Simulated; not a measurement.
**Charge state +1 of W_Si in SiC (P6_3mc)**

How does the lattice of SiC (P6_3mc) respond to W_Si at charge +1, and which states lie at the filling edge? The model is a cell of 108 host atoms with 1 Si taken out and 1 W put in.

Program: an electronic-structure code. Level of theory: plane-wave PAW DFT, r2SCAN; relaxation and single points of a defect supercell at fixed charge in a uniform background. Results are calculated unless marked as measured.

**1. Starting point**

The cell holds 108 atoms: 53 Si, 54 C and 1 W. Cell: a = 9.236 Å, b = 9.236 Å, c = 15.108 Å, α = 90.0°, β = 90.0°, γ = 120.0°. It derives from SiC (space group P6_3mc). Nearest the centre at fractional (0.667, 0.667, 0.500): W101 at 0.00 Å, C71 at 1.89 Å, C107 at 1.89 Å, C59 at 1.89 Å, C104 at 1.89 Å, Si77 at 3.08 Å, Si53 at 3.08 Å, Si5 at 3.08 Å. The cell carries charge +1.

The host's dielectric constants go in as inputs: (7.09, 7.09, 7.35) for the electrons alone, (10.43, 10.43, 10.95) with the ions, computed on the host (DFPT, PBEsol, on the r2SCAN cell), and a cell off the functional's own equilibrium shifts the ionic part.

The cell's shortest repeat is 9.2 Å.

The run is spin-polarised, with the moment locked to 1 μB.

**2. Geometry, r2SCAN**

Random displacements of about 0.05 Å break the site symmetry at the start, so that the relaxation can reach a distorted minimum if there is one. Forces are taken at one point at (¼, ¼, ¼). The cell holds 1 electron fewer than the neutral one, with a uniform background that keeps it neutral on the whole. The electron count is odd, so at least one spin is unpaired; this run locks the moment at 1 μB.

Input file qp1_M1.relax/input.yaml:

```yaml
crystal:
  lattice:
    - [3.07866498, 0.0, 0.0]
    - [-1.53933249, 2.66620208, 0.0]
    - [0.0, 0.0, 15.1078644]
  atoms:
    - { symbol: Si, position: [0.33333333, 0.66666667, 0.8329854] }
    - { symbol: Si, position: [0.66666667, 0.33333333, 0.3329854] }
    - { symbol: Si, position: [0.66666667, 0.33333333, 0.66650102] }
    - { symbol: Si, position: [0.33333333, 0.66666667, 0.16650102] }
    - { symbol: Si, position: [0.0, 0.0, 0.49972248] }
    - { symbol: Si, position: [0.0, 0.0, 0.99972248] }
    - { symbol: C, position: [0.0, 0.0, 0.87436694] }
    - { symbol: C, position: [0.0, 0.0, 0.37436694] }
    - { symbol: C, position: [0.33333333, 0.66666667, 0.70799668] }
    - { symbol: C, position: [0.66666667, 0.33333333, 0.20799668] }
    - { symbol: C, position: [0.66666667, 0.33333333, 0.54152848] }
    - { symbol: C, position: [0.33333333, 0.66666667, 0.04152848] }
  supercell: [3, 3, 1]
  defects: [{ substitution: { at: 100, symbol: W } }]
total_charge: 1
basis:
  ecutwfc: 500
  xc_grid: 2
hamiltonian:
  xc: r2scan
  pseudopotentials: { kind: paw, paw: { folder: soft_1 } }
kpoints:
  mp_grid: { grid: [1, 1, 1], shift: [0.25, 0.25, 0.25] }
magnetization:
  spin_polarized: true
  initial_magnetization: 1
  spin_locking: { lock_magnetization: hard }
scf:
  occupations: { method: fixed }
  max_iter: 60
output:
  forces: true
  charged_corrections:
    epsilon: [7.09, 7.09, 7.35]
    static_epsilon: [10.43, 10.43, 10.95]
relax:
  f_tol: 0.02
  max_steps: 80
  random_displacement: { amplitude: 0.05, seed: 4452 }
checkpoint:
  write: "../qp1_M1.relax.run"
  compress: false
  write_wavefunctions: true
  write_every: 100000
```

Started as:

```console
> dft run input.yaml --threads 4 --pin off --max-ram 15073MiB --backend cpu --events-out ev --progress --plain --runs-dir out
```

Numbers of over 12 decimals in the logs are rounded to 6 here.

The program printed:

```text
[... repeated set-up lines and file paths are left out, and long positions are rounded to six places ...]
Warning: This run holds its total moment fixed (magnetization.spin_locking.lock_magnetization: hard) and mixes its density by anderson or broyden (scf.mixing.algorithm, typed or taken by auto). [...]
Engine: dft, aarch64-unknown-linux-gnu
Pseudopotentials: kind: paw
Pseudopotential: Si, paw, valence charge 4, recommended cutoff 500 eV (meta_gga), soft_1/Si.paw
Pseudopotential: C, paw, valence charge 4, recommended cutoff 500 eV (meta_gga), soft_1/C.paw
Pseudopotential: W, paw, valence charge 14, recommended cutoff 500 eV (meta_gga), soft_1/W.paw
Functional definition: r2SCAN
  parameter k0 = 0.174
  parameter k1 = 0.065
  parameter a1 = 4.9479
  exchange = r2scan_x(k0 = k0, k1 = k1, a1 = a1)
  correlation = r2scan_c
Crystal: 108 atoms, lattice volume = 1116.095 Å³
Basis set: ecut = 500 eV, 28399 PW (Γ), exchange–correlation on 144×144×240 points (8 copies of the dense FFT grid, shifted against one another)
Bands: 329, of which v1, the nominal top of the filled ones, is band 221 counted from 1 (220 counted from 0)
Symmetry: 1 space group operations
k-points: 1
Non-local potential: Si, projectors of the file, l = 0: 2, l = 1: 2, l = 2: 1
Non-local potential: C, projectors of the file, l = 0: 2, l = 1: 2, l = 2: 1
Non-local potential: W, projectors of the file, l = 0: 3, l = 1: 2, l = 2: 2, l = 3: 1
PAW form: soft (Blöchl's): semilocal exchange-correlation on the pseudo side does not see the compensation charge
PAW frozen core: Si, regenerated for the run's functional (the file was generated under x = pbe(κ = 0.804, μ = 0.219515), c = pbe(β = 0.066725))
PAW frozen core: C, regenerated for the run's functional (the file was generated under x = pbe(κ = 0.804, μ = 0.219515), c = pbe(β = 0.066725))
PAW frozen core: W, regenerated for the run's functional (the file was generated under x = pbe(κ = 0.804, μ = 0.219515), c = pbe(β = 0.066725))
PAW one-centre angular grid: Si, 302 points (default); XC on 160 Gauss nodes
PAW one-centre angular grid: C, 302 points (default); XC on 219 of its mesh's 2255 points in the sphere
PAW one-centre angular grid: W, 590 points (default); XC on 160 Gauss nodes
Initial density: superposition of atomic densities (chi_scale 0.1, normalization cell)
Starting moments: Σ|m| = 1 μB on 108 of 108 sites
Initial wavefunctions: pseudopotential atomic-orbital guess
Functional: x = r2scan, c = r2scan; τ floored in thin density (d = 2e-4 eV/Å³)
SCF iter   1: F=—  HF=-57972.795289 eV  |F-HF|=—  |Δ(HF+E_count)|=         —  Δρ=7.36e-2 (↑7.29e-2 ↓7.36e-2)  dr2=2.96e2  dr2_τ=7.67e0  dr2_m=1.39e-1  M=1.000 μB ∫|m|=1.008 μB  β_m=1.20  ethr=3.10e-3  ⟨swp⟩=5.0  Hψ=2240  notcnv=0  defer=210
preconditioner: auto → Resta (q_TF=auto, 2.337 Å⁻¹)  ε∞=3.9  [insulator: Δε(μ)=0.139 eV  Ē_g=13.646 eV  n_scr=244 (ndim 8)  ℏωp=23.1 eV  f_vac=0.000  ε∞_Penn≈3.9]
spin=Collinear: Resta preconditioning applied to the charge; magnetization (m = ρ↑ − ρ↓) channel mixes plain (no charge-response kernel on spin).
SCF iter   2: F=—  HF=-57914.168821 eV  |F-HF|=—  |Δ(HF+E_count)|=    5.86e1  Δρ=4.23e-2 (↑4.23e-2 ↓4.23e-2)  dr2=9.57e1  dr2_τ=4.40e-1  dr2_m=2.85e-3  M=1.000 μB ∫|m|=1.125 μB  β_m=1.20  ethr=3.10e-3  ⟨swp⟩=3.0  Hψ=1125  notcnv=0  defer=211  κ⁻¹=1.0e0(r=1)
SCF iter   3: F=—  HF=-57896.269659 eV  |F-HF|=—  |Δ(HF+E_count)|=    1.79e1  Δρ=1.61e-2 (↑1.60e-2 ↓1.61e-2)  dr2=8.32e0  dr2_τ=4.01e-2  dr2_m=2.31e-3  M=1.000 μB ∫|m|=1.224 μB  β_m=1.20  ethr=3.10e-3  ⟨swp⟩=3.0  Hψ=1009  notcnv=0  defer=211  κ⁻¹=6.4e-2(r=2)
SCF iter   4: F=—  HF=-57897.018216 eV  |F-HF|=—  |Δ(HF+E_count)|=   7.49e-1  Δρ=1.05e-2 (↑1.05e-2 ↓1.05e-2)  dr2=2.78e0  dr2_τ=1.60e-2  dr2_m=2.36e-4  M=1.000 μB ∫|m|=1.209 μB  β_m=1.20  ethr=1.89e-3  ⟨swp⟩=3.0  Hψ=1015  notcnv=0  defer=213  κ⁻¹=4.4e-3(r=3)
SCF iter   5: F=—  HF=-57897.472996 eV  |F-HF|=—  |Δ(HF+E_count)|=   4.55e-1  Δρ=2.09e-3 (↑2.04e-3 ↓2.09e-3)  dr2=1.62e-1  dr2_τ=2.15e-3  dr2_m=5.01e-4  M=1.000 μB ∫|m|=1.189 μB  β_m=1.20  ethr=6.30e-4  ⟨swp⟩=3.0  Hψ=460  notcnv=0  defer=212  κ⁻¹=3.9e-4(r=4)
SCF iter   6: F=—  HF=-57897.504552 eV  |F-HF|=—  |Δ(HF+E_count)|=   3.16e-2  Δρ=6.97e-4 (↑6.93e-4 ↓6.97e-4)  dr2=1.42e-2  dr2_τ=1.11e-4  dr2_m=1.23e-4  M=1.000 μB ∫|m|=1.189 μB  β_m=1.20  ethr=3.67e-5  ⟨swp⟩=3.5  Hψ=857  notcnv=0  defer=213  κ⁻¹=3.7e-5(r=5)
SCF iter   7: F=—  HF=-57897.506678 eV  |F-HF|=—  |Δ(HF+E_count)|=   2.13e-3  Δρ=5.25e-4 (↑5.25e-4 ↓5.20e-4)  dr2=6.35e-3  dr2_τ=4.98e-5  dr2_m=2.86e-6  M=1.000 μB ∫|m|=1.187 μB  β_m=1.20  ethr=3.22e-6  ⟨swp⟩=3.0  Hψ=896  notcnv=0  defer=213  κ⁻¹=8.2e-6(r=6)
SCF iter   8: F=—  HF=-57897.508158 eV  |F-HF|=—  |Δ(HF+E_count)|=   1.48e-3  Δρ=1.48e-4 (↑1.37e-4 ↓1.48e-4)  dr2=5.13e-4  dr2_τ=1.23e-5  dr2_m=1.40e-5  M=1.000 μB ∫|m|=1.185 μB  β_m=1.20  ethr=1.44e-6  ⟨swp⟩=3.0  Hψ=1002  notcnv=0  defer=213  κ⁻¹=1.9e-6(r=7)
SCF iter   9: F=—  HF=-57897.508445 eV  |F-HF|=—  |Δ(HF+E_count)|=   2.88e-4  Δρ=6.68e-5 (↑6.68e-5 ↓5.14e-5)  dr2=1.17e-4  dr2_τ=9.20e-7  dr2_m=3.28e-6  M=1.000 μB ∫|m|=1.185 μB  β_m=1.20  ethr=1.16e-7  ⟨swp⟩=2.5  Hψ=996  notcnv=0  defer=213  κ⁻¹=5.9e-7(r=8)
SCF iter  10: F=—  HF=-57897.508462 eV  |F-HF|=—  |Δ(HF+E_count)|=   1.70e-5  Δρ=4.36e-5 (↑4.36e-5 ↓3.51e-5)  dr2=4.14e-5  dr2_τ=1.99e-7  dr2_m=3.32e-7  M=1.000 μB ∫|m|=1.185 μB  β_m=1.20  ethr=2.66e-8  ⟨swp⟩=2.0  Hψ=891  notcnv=0  defer=213  κ⁻¹=1.6e-7(r=8)
SCF iter  11: F=—  HF=-57897.508454 eV  |F-HF|=—  |Δ(HF+E_count)|=   8.01e-6  Δρ=2.50e-5 (↑1.99e-5 ↓2.50e-5)  dr2=1.38e-5  dr2_τ=7.86e-8  dr2_m=1.21e-7  M=1.000 μB ∫|m|=1.185 μB  β_m=1.20  ethr=9.38e-9  ⟨swp⟩=2.0  Hψ=822  notcnv=0  defer=213  κ⁻¹=1.5e-6(r=8)
SCF iter  12: F=—  HF=-57897.508457 eV  |F-HF|=—  |Δ(HF+E_count)|=   3.18e-6  Δρ=1.22e-5 (↑1.22e-5 ↓5.62e-6)  dr2=1.16e-6  dr2_τ=7.20e-8  dr2_m=4.77e-7  M=1.000 μB ∫|m|=1.185 μB  β_m=1.20  ethr=2.27e-9  ⟨swp⟩=3.5  Hψ=1549  notcnv=0  κ⁻¹=2.4e-7(r=8)
SCF iter  13: F=—  HF=-57897.508459 eV  |F-HF|=—  |Δ(HF+E_count)|=   1.15e-6  Δρ=9.15e-6 (↑9.15e-6 ↓4.15e-6)  dr2=8.84e-7  dr2_τ=2.76e-8  dr2_m=1.69e-7  M=1.000 μB ∫|m|=1.185 μB  β_m=1.20  ethr=2.63e-10  ⟨swp⟩=3.5  Hψ=1532  notcnv=0  κ⁻¹=1.1e-6(r=8)
SCF iter  14: F=-57897.508459 eV  HF=-57897.508459 eV  |F-HF|=5.62e-9  |Δ(HF+E_count)|=   4.04e-7  Δρ=4.52e-6 (↑4.52e-6 ↓3.48e-6)  dr2=4.15e-7  dr2_τ=4.10e-9  dr2_m=1.28e-8  M=1.000 μB ∫|m|=1.185 μB  ethr=2.01e-10  ⟨swp⟩=3.5  Hψ=1532  notcnv=0
SCF 1 converged in 14 iterations: F = -57897.508459 eV  dr2 = 4.15e-7
[...]
SCF iter   2: F=—  HF=-57901.668408 eV  |F-HF|=—  |Δ(HF+E_count)|=   4.23e-4  Δρ=2.84e-5 (↑2.84e-5 ↓2.78e-5)  dr2=3.31e-5  dr2_τ=1.23e-7  dr2_m=6.78e-8  M=1.000 μB ∫|m|=1.197 μB  β_m=1.20  ethr=1.60e-8  ⟨swp⟩=2.0  Hψ=993  notcnv=0  defer=206  κ⁻¹=1.0e0(r=1)
SCF iter   3: F=—  HF=-57901.668402 eV  |F-HF|=—  |Δ(HF+E_count)|=   5.51e-6  Δρ=1.54e-5 (↑1.54e-5 ↓1.52e-5)  dr2=8.96e-6  dr2_τ=4.71e-8  dr2_m=9.63e-9  M=1.000 μB ∫|m|=1.197 μB  β_m=1.20  ethr=7.51e-9  ⟨swp⟩=2.0  Hψ=777  notcnv=0  defer=206  κ⁻¹=1.6e-1(r=2)
SCF iter   4: F=—  HF=-57901.668401 eV  |F-HF|=—  |Δ(HF+E_count)|=   1.19e-6  Δρ=5.56e-6 (↑5.24e-6 ↓5.56e-6)  dr2=1.18e-6  dr2_τ=8.02e-9  dr2_m=5.81e-9  M=1.000 μB ∫|m|=1.197 μB  β_m=1.20  ethr=2.03e-9  ⟨swp⟩=2.0  Hψ=890  notcnv=0  defer=206  κ⁻¹=8.0e-3(r=3)
SCF iter   5: F=—  HF=-57901.668401 eV  |F-HF|=—  |Δ(HF+E_count)|=   1.13e-7  Δρ=2.16e-6 (↑2.01e-6 ↓2.16e-6)  dr2=1.52e-7  dr2_τ=1.27e-9  dr2_m=3.17e-9  M=1.000 μB ∫|m|=1.197 μB  β_m=1.20  ethr=2.68e-10  ⟨swp⟩=2.0  Hψ=893  notcnv=0  defer=206  κ⁻¹=1.2e-3(r=4)
SCF iter   6: F=—  HF=-57901.668401 eV  |F-HF|=—  |Δ(HF+E_count)|=   4.85e-8  Δρ=1.43e-6 (↑1.43e-6 ↓1.11e-6)  dr2=4.45e-8  dr2_τ=4.86e-10  dr2_m=1.65e-9  M=1.000 μB ∫|m|=1.197 μB  β_m=1.20  ethr=2.27e-11  ⟨swp⟩=3.5  Hψ=1549  notcnv=0  κ⁻¹=4.4e-4(r=5)
SCF iter   7: F=-57901.668401 eV  HF=-57901.668401 eV  |F-HF|=6.40e-10  |Δ(HF+E_count)|=   1.06e-8  Δρ=1.06e-6 (↑1.06e-6 ↓8.37e-7)  dr2=2.43e-8  dr2_τ=1.44e-10  dr2_m=2.58e-10  M=1.000 μB ∫|m|=1.197 μB  ethr=1.01e-11  ⟨swp⟩=3.5  Hψ=1547  notcnv=0
SCF 6 converged in 7 iterations: F = -57901.668401 eV  dr2 = 2.43e-8
relax step   6: F+E_penalty+E_count = -57901.66840133 eV  Δ(F+E_penalty+E_count) = -9.434e-5 eV  max|allowed force component| = 1.168e-2 eV/Å  Δτ_max = 0.0010 Å  (7 SCF iters, accepted)
NSCF: frozen V_eff on 1 k-points
the band table was solved once a step of the walk had ended and its energy, with any forces and stress, was formed, with the checks that follow a solve (3529 applications of the Hamiltonian). They found nothing against the state; [...]
iter 1 solved again at ethr=5.50e-12 eV; its pass at ethr=3.10e-3 eV (dr2=2.43e-8 eV) is discarded
SCF iter   1: F=—  HF=-57901.668401 eV  |F-HF|=—  |Δ(HF+E_count)|=         —  Δρ=1.06e-6 (↑1.06e-6 ↓8.37e-7)  dr2=2.43e-8  dr2_τ=1.44e-10  dr2_m=2.59e-10  M=1.000 μB ∫|m|=1.197 μB  β_m=1.20  ethr=5.50e-12  ⟨swp⟩=1.0  Hψ=1830  notcnv=0
SCF iter   2: F=-57901.668401 eV  HF=-57901.668401 eV  |F-HF|=2.47e-10  |Δ(HF+E_count)|=  4.80e-10  Δρ=7.68e-7 (↑7.68e-7 ↓6.92e-7)  dr2=1.45e-8  dr2_τ=6.91e-11  dr2_m=2.80e-11  M=1.000 μB ∫|m|=1.197 μB  ethr=5.50e-12  ⟨swp⟩=3.0  Hψ=1108  notcnv=0
SCF 7 converged in 2 iterations: F = -57901.668401 eV  dr2 = 1.45e-8
NSCF: frozen V_eff on 1 k-points
the band table was solved once a step of the walk had ended and its energy, with any forces and stress, was formed, with the checks that follow a solve (2114 applications of the Hamiltonian). They found nothing against the state; [...]
SCF converged after 2 iterations
Stability not checked: this state was not tested for a lower state beside it, because the mixer in use, unlike msr1, does not test its closes by its own steps (another_mixer; see scf.mixing.algorithm and scf.lower_state_search)
Magnetization: 1.0000 μB (221.0000 up, 220.0000 down)
Absolute magnetization: 1.2016 μB (∫|ρ↑−ρ↓|, with the PAW one-centre terms)
Spin contamination: 0.0072 ħ² per cell (⟨S²⟩ above its minimum at these occupations)
Per-site moments (μB) at R_I (Å): [(2.1849683532172642e-7, 0.775088), (8.389130302184114e-5, 0.775376), (0.000813423, 0.774657), [... 105 left out ...]
Free energy (F): -57901.668401 eV
Harris-Foulkes:  -57901.668401 eV  (|F-HF|=2.47e-10)
Internal energy: -57901.668401 eV  (E = F + TS)
E sigma→0 (E₀):  -57901.668401 eV
Fermi energy:    10.739875 (↑ 10.739875, ↓ 9.287252) eV
--- Per-component energies (eV) ---
  E_band       = 1153.877260
  E_kinetic    = 7583.367748
  E_local      = -6600.355692  (includes V_loc(G=0)·N_el)
  E_nonlocal   = 2333.461461
  E_hartree    = 2378.081649
  E_xc         = -5666.769048
  E_vxc        = -6551.075007  (∫ρ·V_xc dr)
  E_paw        = -41564.260757  (= ΣΔE_a)
  E_vpaw       = -673.990033  (= ΣTr[D̂ρ^β])
  E_aug_tail   = 0.000868  (compensation charges beyond the density's cutoff)
  E_vtau       = 306.304514  (kinetic-family band-sum trace: ∫τ·v_τ [+ j·A + Jᵃ·Aᵃ] dr)
  E_ewald      = -16359.217731
  E_core_change = -5.976898  (= ΣΔE_core)
  E_smearing   = -0.000000  (= −TS)
  E_closure    = 0.000000  (closes the sum)
  E_deformation_potential = 18.288349  (in the stress; not in F)
  Σ components = -57901.668401   (vs F -57901.668401, Δ=0.00e0)
--- Forces (eV/Å), atoms counted from 1 ---
  atom   1  Si     0.00054098    -0.00030763    -0.00103497
  atom   2  Si    -0.00032889     0.00067401     0.00113996
  [... 2 atoms left out ...]
  atom   5  Si    -0.00047464     0.00542417    -0.00121671
  [... 47 atoms left out ...]
  atom  53  Si    -0.00069441    -0.00186864    -0.00085397
  [... 5 atoms left out ...]
  atom  59  C      0.00337177    -0.00164660     0.00098872
  [... 5 atoms left out ...]
  atom  65  Si     0.00095324    -0.00123719    -0.00180668
  [... 5 atoms left out ...]
  atom  71  C      0.00686816    -0.00403423    -0.00581852
  [... 5 atoms left out ...]
  atom  77  Si     0.00062718     0.00204154    -0.00089608
  [... 11 atoms left out ...]
  atom  89  Si    -0.00259148    -0.00029398    -0.00029533
  [... 11 atoms left out ...]
  atom 101  W     -0.00979837     0.01169694     0.00645399
  [... 2 atoms left out ...]
  atom 104  C     -0.00076331     0.00088836    -0.00702726
  [... 2 atoms left out ...]
  atom 107  C      0.00066034    -0.00640878     0.00073413
  [... 1 atom left out ...]
  max |Σ_I F_I| component: 4.96e-2 eV/Å
--- Charged-cell corrections in eV (Makov–Payne, q = +1.000 e, ε = [10.430, 10.430, 10.950]) ---
  F (periodic)     = -57901.668401  (uncorrected; the corrections below are reported, never added to it)
  E_corr1          = +0.166523  (monopole, q²α_M/2ε̄L, of the cell on which ε is isotropic)
  F Makov-Payne    = -57901.501879  (F + E_corr1; no measured alignment; for a localised charge, not one spread in a band: unchecked)
  no potential alignment in this run, which stands beside a crystal: run the host's input off dft write-host-input, and read the two finished runs by dft place-levels (neither reads a slab, a wire or a sheet, whose cell leaves a vacuum)
--- Band table (eV) ---
  k-point 0 ↑: bands = ["-65.9393", "-29.8284", "-29.7830", "-29.7145", [... 321 left out ...] "18.2807", "18.3109", "18.3372", "18.3608"]
  k-point 0 ↓: bands = ["-65.5546", "-29.6422", "-29.0513", "-28.9765", [... 321 left out ...] "18.2886", "18.3192", "18.3499", "18.3706"]
--- Relaxed structure (6 steps of the walk, 5 accepted, 0 SCFs on fresh bases) ---
  F+E_penalty+E_count = -57901.66840133 eV   max|allowed force component| = 1.168e-2 eV/Å
  atoms:
    - { symbol: Si, position: [0.111863, 0.222065, 0.833208] }
    - { symbol: Si, position: [0.222199, 0.111698, 0.332127] }
    [... 2 atoms left out ...]
    - { symbol: Si, position: [0.002580, 0.003442, 0.499360] }
    [... 47 atoms left out ...]
    - { symbol: Si, position: [0.330504, 0.331354, 0.499373] }
    [... 5 atoms left out ...]
    - { symbol: C, position: [0.554842, 0.435816, 0.545020] }
    [... 5 atoms left out ...]
    - { symbol: Si, position: [0.328257, 0.666255, 0.498864] }
    [... 5 atoms left out ...]
    - { symbol: C, position: [0.549193, 0.784815, 0.542866] }
    [... 5 atoms left out ...]
    - { symbol: Si, position: [0.667714, 0.005694, 0.498871] }
    [... 11 atoms left out ...]
    - { symbol: Si, position: [0.668453, 0.331297, 0.498836] }
    [... 11 atoms left out ...]
    - { symbol: W, position: [0.665588, 0.668234, 0.498214] }
    [... 2 atoms left out ...]
    - { symbol: C, position: [0.665343, 0.668607, 0.366799] }
    [... 2 atoms left out ...]
    - { symbol: C, position: [0.898104, 0.779127, 0.544946] }
    [... 1 atom left out ...]
```

The job ended after 9.6 min (4 threads of Arm Neoverse V1, shared host; peak memory 5.4 GiB).

Step by step:

```
step  energy less that of the first step (eV)  largest force component (eV/Å)
   1                                   0.0000                          4.7698
   2                                  -3.3541                          1.3650
   3                                  -4.1393                          0.2993
   4                                  -4.1343                          0.4333
   5                                  -4.1598                          0.0252
   6                                  -4.1599                          0.0117
```

Relaxation step 4 was tried and not accepted.

The atoms that moved most (Å, from the sites as typed, ahead of the random displacement, the mean shift of all atoms taken out):

```
atom      dx      dy      dz  length
C104  -0.023   0.013  -0.112   0.115
 C71  -0.093   0.054   0.022   0.110
 C59   0.032  -0.071   0.055   0.095
C107   0.077   0.008   0.054   0.094
Si62  -0.048   0.028  -0.043   0.070
Si51   0.007  -0.014   0.055   0.058
Si99   0.016   0.001   0.055   0.057
Si50  -0.017  -0.025  -0.037   0.048
```

The largest force component ends at 0.0117 eV/Å, within the tolerance of 0.02 eV/Å. The energy fell by 4.16 eV, counted from the randomly displaced start.

Neighbours of W101 at the end:

```
atom  distance (Å)
 C71         1.982
C104         1.985
 C59         1.990
C107         1.990
Si53         3.103
 Si5         3.104
Si65         3.107
Si77         3.107
Si50         3.117
Si98         3.117
Si62         3.121
Si89         3.125
Si29         3.126
Si63         3.127
Si51         3.160
Si99         3.160
```

[end of part 1 of 2]

[Logs are printed without paths, hosts, clocks, repeated set-up lines and the standing remarks that a program may print on its own settings, such as how far it seeks lower states.]

[Hosts, paths, dates, database ids (printed as entryN), source tags and the programs' standing remarks are cut or masked in the printed files.]

[A defect's name tells the site on which it was built; relaxed atoms can leave that site.]

[For some hosts the program warned that the k-mesh of the response run may be too coarse for force constants and the static dielectric constant; such warnings are not shown here.]
